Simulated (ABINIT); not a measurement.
```
GaP (F-43m): zero-point renormalisation of the gap
1.0
    -2.66006    0.00000    2.66006
     0.00000    2.66006    2.66006
    -2.66006    2.66006    0.00000
Ga P
1 1
Direct
  0.00000 0.00000 0.00000
  0.25000 0.25000 0.25000
# method: DFT LDA, scalar-relativistic, plane waves, HGH norm-conserving pseudopotentials
# program: ABINIT 10.8.3
# settings of one run: cutoff 24 Ha, 8×8×8 k-mesh, nonlocal form spherical harmonics, fixed occupations, tolvrs 1.00e-10, 4×4×4 q-mesh
# notes: The program’s warnings: Pseudopotential file pspxc: 1, not equal TO input ixc: 7 
 and ASR/=0 not allowed with q/=0 => ASR reset to 0 locally 
. The field response is not converged in its k mesh. ε∞, the Born charges and what follows from them are probably not converged in the k mesh. These are harmonic frequencies at zero temperature: anharmonic shifts and linewidths and thermal expansion are left out. The HGH files keep few electrons and have no core correction, which is cheap but rough for Ga.
# space group after relaxation: F-43m
# volume per atom: 18.8 Å³
# highest optical zone-centre mode (no LO-TO term): 369.5 cm⁻¹
# highest mode moved by the LO-TO term (probably not converged in the k mesh): 401.4 cm⁻¹
# mean high-frequency dielectric constant (probably not converged in the k mesh): 10.5
# largest Born charge in size (third of the trace) (probably not converged in the k mesh): 2.11 e
# mean static dielectric constant (probably not converged in the k mesh): 12.4
# q mesh: 4×4×4
# lowest mode on the q mesh (acoustic ones at the zone centre apart): 69.9 cm⁻¹
# zero-point energy per atom: 47.2 meV
# heat capacity at 300 K: 21.6 J/(mol atoms K)
# vibrational entropy at 300 K: 25.4 J/(mol atoms K)
# Kohn-Sham gap on the mesh: 1.43 eV
# zero-point shift of the gap: -57 meV
# shift of the gap at 300 K: -118 meV
# imaginary modes on the q mesh: none
```

Measured cost of this study's runs, whether or not they are used above (ABINIT, LDA, GaP, 2 atoms), on shared hosts:

| run | k-mesh | cutoff | q-mesh | fine q-mesh | hardware | runs | wall time |
| --- | --- | --- | --- | --- | --- | --- | --- |
| single point | 6×6×6 | 24 Ha | – | – | 16 MPI ranks of Arm Neoverse V2 | 1 | 1.1 s |
| relax cell and atoms | 8×8×8 | 31 Ha | – | – | 16 MPI ranks of Arm Neoverse V2 | 1 | 3.8 s |
| single point | 8×8×8 | 24 Ha | – | – | 16 MPI ranks of Arm Neoverse V2 | 1 | 0.98 s |
| non-self-consistent bands | 8×8×8 | 24 Ha | – | – | 16 MPI ranks of Arm Neoverse V2 | 1 | 0.87 s |
| zone-centre linear response | 8×8×8 | 24 Ha | – | – | 16 MPI ranks of Arm Neoverse V2 | 1 | 10 s |
| phonons by linear response | 8×8×8 | 24 Ha | 4×4×4 | – | 16 MPI ranks of Arm Neoverse V2 | 1 | 1.8 min |
| phonon dispersion | 8×8×8 | 24 Ha | 4×4×4 | – | 1 thread of Arm Neoverse V2 | 1 | 0.78 s |
| phonon density of states | 8×8×8 | 24 Ha | 4×4×4 | – | 1 thread of Arm Neoverse V2 | 1 | 2.4 s |
| zone-centre analysis | 8×8×8 | 24 Ha | – | – | 1 thread of Arm Neoverse V2 | 1 | 0.51 s |
| non-self-consistent bands | 24×24×24 | 24 Ha | – | – | 16 MPI ranks of Arm Neoverse V2 | 1 | 5.4 s |
| band edges against temperature | 24×24×24 | 24 Ha | 4×4×4 | 4×4×4 | 16 MPI ranks of Arm Neoverse V2 | 1 | 2 s |
| band edges against temperature | 24×24×24 | 24 Ha | 4×4×4 | 12×12×12 | 16 MPI ranks of Arm Neoverse V2 | 1 | 8.6 s |
| band edges against temperature | 24×24×24 | 24 Ha | 4×4×4 | 24×24×24 | 16 MPI ranks of Arm Neoverse V2 | 2 | 32 s each |

Each time is that of one step. Some steps read the files of earlier runs, which need not all be listed here.

[Host names and launcher messages were left out of these logs when they were recorded.]

[Logs are printed without paths, hosts, clocks, repeated set-up lines and the standing remarks that a program may print on its own settings, such as how far it seeks lower states.]

[Hosts, paths, dates, database ids (printed as entryN), source tags and the programs' standing remarks are cut or masked in the printed files.]
